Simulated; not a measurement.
# NbAl3 with a Al vacancy: spectral function in the small cell's zone, part 2 of 2

Aim: the bands of NbAl3 with a Al vacancy unfolded onto the small cell's zone, to see what the defect does to them.

DFT, PBEsol, plane-wave PAW, default files, scalar-relativistic.

So far. Step 2 (The host crystal): The run ends at a pressure of -0.98 GPa.

### Step 4. Effective bands (continued)

Shapes are the site's partial DOS without matrix elements, which overweights lines from ligand s bands. Table of intensity by emission energy less the core level's binding energy, zero at the Fermi level; read off at these points; values in % of the unpolarised maximum:

| emission energy less the core level's binding energy (eV) | Nb L-beta2 | Al K-beta | Al K-beta, E along x | Al K-beta, E along y | Al K-beta, E along z | Al L2,3 |
| --- | --- | --- | --- | --- | --- | --- |
| -29.0 | 0.214 | 0.0903 | 0.0895 | 0.0895 | 0.0917 | 0.0966 |
| -28.0 | 0.232 | 0.0983 | 0.0974 | 0.0974 | 0.0998 | 0.106 |
| -27.0 | 0.251 | 0.107 | 0.106 | 0.106 | 0.109 | 0.117 |
| -26.0 | 0.273 | 0.118 | 0.117 | 0.117 | 0.120 | 0.129 |
| -25.0 | 0.298 | 0.130 | 0.129 | 0.129 | 0.132 | 0.144 |
| -24.0 | 0.327 | 0.144 | 0.143 | 0.143 | 0.146 | 0.161 |
| -23.0 | 0.360 | 0.160 | 0.159 | 0.159 | 0.163 | 0.182 |
| -22.0 | 0.398 | 0.180 | 0.178 | 0.178 | 0.183 | 0.207 |
| -21.0 | 0.443 | 0.204 | 0.202 | 0.202 | 0.207 | 0.238 |
| -20.0 | 0.497 | 0.232 | 0.230 | 0.230 | 0.236 | 0.277 |
| -19.0 | 0.560 | 0.268 | 0.265 | 0.265 | 0.272 | 0.326 |
| -18.0 | 0.638 | 0.312 | 0.310 | 0.310 | 0.317 | 0.390 |
| -17.0 | 0.732 | 0.370 | 0.366 | 0.366 | 0.375 | 0.475 |
| -16.0 | 0.850 | 0.445 | 0.442 | 0.442 | 0.452 | 0.592 |
| -15.0 | 1.00 | 0.549 | 0.545 | 0.545 | 0.557 | 0.763 |
| -14.0 | 1.20 | 0.698 | 0.693 | 0.693 | 0.707 | 1.03 |
| -13.0 | 1.46 | 0.926 | 0.920 | 0.920 | 0.937 | 1.47 |
| -12.0 | 1.84 | 1.31 | 1.31 | 1.31 | 1.33 | 2.34 |
| -11.0 | 2.40 | 2.11 | 2.11 | 2.11 | 2.12 | 4.68 |
| -10.0 | 3.32 | 4.54 | 4.55 | 4.55 | 4.51 | 17.6 |
| -9.0 | 4.99 | 11.5 | 11.6 | 11.6 | 11.4 | 47.9 |
| -8.0 | 8.10 | 21.4 | 21.6 | 21.6 | 20.9 | 70.5 |
| -7.0 | 13.5 | 31.4 | 31.6 | 31.6 | 30.9 | 89.8 |
| -6.0 | 20.6 | 37.2 | 35.5 | 35.5 | 40.7 | 96.1 |
| -5.0 | 29.0 | 40.0 | 37.6 | 37.6 | 44.6 | 89.9 |
| -4.0 | 40.9 | 49.0 | 48.0 | 48.0 | 51.0 | 93.3 |
| -3.0 | 59.8 | 62.9 | 61.7 | 61.7 | 65.1 | 73.9 |
| -2.0 | 88.5 | 93.3 | 94.1 | 94.1 | 91.7 | 64.6 |
| -1.7 | 95.7 | 99.7 | 102 | 102 | 95.8 | 62.8 |
| -1.3 | 99.9 | 93.4 | 94.7 | 94.7 | 90.8 | 51.5 |
| -1.0 | 97.9 | 82.2 | 83.3 | 83.3 | 79.9 | 40.7 |
| 0.0 | 61.9 | 27.6 | 29.7 | 29.7 | 21.1 | 9.98 |
| 1.0 | 24.7 | 5.15 | 5.30 | 5.30 | 4.67 | 1.36 |

Sums over each group's atoms; left-over states aren't shared out by site. Site centres, by row:

| group | element | shell | occupied states | centre of occupied part (eV) | centre up to the window's top (eV) |
| --- | --- | --- | --- | --- | --- |
| Nb | Nb | 5s | 4.048 | -5.992 | -3.348 |
| Nb | Nb | 4d | 38.51 | -2.127 | -0.7377 |
| Al | Al | 3s | 18.14 | -5.25 | -3.754 |
| Al | Al | 3p | 46.42 | -3.468 | -2.22 |

Shapes are the site's partial DOS without matrix elements, which overweights lines from ligand s bands. Emission peaks, by row:

| line | energy (eV) | height (%) |
| --- | --- | --- |
| Nb L-beta2 | -1.3 | 100 |
| Al K-beta | -1.65 | 100 |
| Al K-beta, E along x | -1.65 | 102 |
| Al K-beta, E along y | -1.65 | 102 |
| Al K-beta, E along z | -1.65 | 95.89 |
| Al L2,3 | -6.3 | 100 |
| Al L2,3 | -4.35 | 99.95 |
| Al L2,3 | -2.7 | 76.96 |

Recipe: projected DOS times atomic cross section and asymmetry factor (linear light, 0° from the polarisation), occupied states only, Fermi edge at 300 K, a Lorentzian width of 0.2 eV growing by 0.08 eV per eV of binding energy, and a resolution of 0.3 eV. Curves are cut 10 eV under the photon energy, above any shell that the free atom's threshold puts out of reach, or at the lower edge of the window: 11.2 eV at 21.2 eV, 30 eV at 40.8 eV, 30 eV at 1486.7 eV and 30 eV at 8047.8 eV. A star in tables and legends marks shells that hold the states left over by the projection (0.9 % of the filled ones), a stand-in for orbitals that the files don't project on. Matrix elements of the solid and inelastic losses aren't modelled, nor non-dipole terms, which matter above 3 keV.

Share of each shell in the spectrum's area (%), by photon energy:

| shell | 21.2 eV | 40.8 eV | 1486.7 eV | 8047.8 eV |
| --- | --- | --- | --- | --- |
| Al 3s | 2.8 | 7.9 | 23.4 | 52.6 |
| Al 3p | 0.8 | 8.9 | 4.4 | 1.4 |
| Nb 5s | 0.1 | 0.3 | 3.0 | 19.0 |
| Nb 4d | 96.1 | 82.9 | 68.7 | 26.0 |

States with weight above 0.08 nearest the zero at Γ of the zone, within the window kept, -9.0 to 3.4 eV (levels that the program groups as degenerate share a row):

| E (eV) | weight, total |
| --- | --- |
| -2.38 | 0.86 |
| -2.06 | 0.20 |
| -1.75 | 0.88 |
| -1.72 | 0.17 |
| -1.49 | 0.73 |
| 0.32 | 0.98 |
| 1.82 | 0.14 |
| 1.89 | 0.68 |
| 2.14 | 1.13 |
| 2.31 | 0.70 |

States with weight above 0.08 nearest the zero at X of the zone, within the window kept, -9.0 to 3.4 eV (levels that the program groups as degenerate share a row):

| E (eV) | weight, total |
| --- | --- |
| -2.43 | 0.95 |
| -2.35 | 0.49 |
| -2.06 | 0.37 |
| -1.80 | 0.27 |
| -1.73 | 0.24 |
| -1.67 | 0.33 |
| 1.78 | 0.17 |
| 1.82 | 0.80 |
| 1.89 | 0.65 |
| 2.14 | 0.37 |

States with weight above 0.08 nearest the zero at P of the zone, within the window kept, -9.0 to 3.4 eV (levels that the program groups as degenerate share a row):

| E (eV) | weight, total |
| --- | --- |
| -2.01 | 0.50 |
| -1.79 | 0.18 |
| -1.60 | 0.34 |
| -1.28 | 0.41 |
| -0.98 | 0.21 |
| -0.74 | 0.35 |
| 0.91 | 0.81 |
| 1.38 | 0.15 |
| 1.79 | 0.17 |
| 1.85 | 0.90 |

The largest force component on a free atom is 0.019 eV/Å, so the atoms are at rest for these settings too. At the Fermi level the DOS is 14.94 states/eV a cell, and on the broadened curves Nb 4d holds 75 % of the total there.

### Step 5. Summary of results

| Property | Result |
| --- | --- |
| least gap of the main run, on its meshes and path | under 0.05 eV or none |
| weight of the stored levels near the edges (6 eV each way at most) held by levels of under half a state | 54 %, in 27.3 levels a point |
| strongest listed peak within 13 eV of the zero, at 1486.7 eV | 1.5 eV binding, mostly Nb 4d |
| strongest listed peak within 13 eV of the zero, at 21.2 eV | 1.4 eV binding, mostly Nb 4d |
| Nb 4d centre of the filled part | -2.13 eV (4.8 states an atom) |

In NbAl3 with a Al vacancy, 24 % of the unfolded weight of the stored levels near the edges (6 eV each way at most) lies in levels of weight 0.8 or more, which follow one band of the small cell, and 54 % in levels under 0.5 (counting the strongest levels, 40 or so a point); close or degenerate levels can share a band's weight without a visible splitting, and the cell has no clear gap on its mesh. At 21.2 eV the valence spectrum has its highest listed peaks within 10.8 eV at 0.9 eV (Nb 4d) and 1.4 eV (Nb 4d). At 1486.7 eV the valence spectrum has its highest listed peaks within 13 eV at 1.5 eV (Nb 4d), 4.0 eV (Nb 4d) and 6.1 eV (Al 3s). The shell named is the one with most of the intensity, cross sections included, not always the one with most states there. In the main run, from 1486.7 eV towards hard X-rays the Al 3s share grows by 29 points, as its cross section falls more slowly with photon energy than those of the shells it gains on. The structure comes from a computed Materials Project entry, not from a measurement. Point labels of the unfolded spectra are those of the small cell's ideal zone; band tables of other cells use their own zones, and a strained cell shifts the points a little. One cell of 31 atoms and one direction of each star were sampled; over many such cells the split levels would merge into broadened bands.

Run times and hardware (PBEsol, cutoff 420 eV), all on 4 threads of AMD EPYC 7B13 (Zen 3), shared host:

| run | formula | atoms | k-mesh | wall time |
| --- | --- | --- | --- | --- |
| SCF | NbAl3 | 4 | 8×8×8 | 0.9 s |
| relaxation of atoms | Nb8Al23 | 31 | 4×4×4 | 73 s |
| SCF, states at listed k-points and DOS | Nb8Al23 | 31 | 4×4×4 | 1.7 min |

[Hosts, paths, dates, database ids (printed as entryN), source tags and the programs' standing remarks are cut or masked in the printed files.]

[Maps of the electrostatic potential energy from the program leave out the sawtooth potential of an applied field or a dipole correction, so their vacuum need not be flat; work functions include it.]
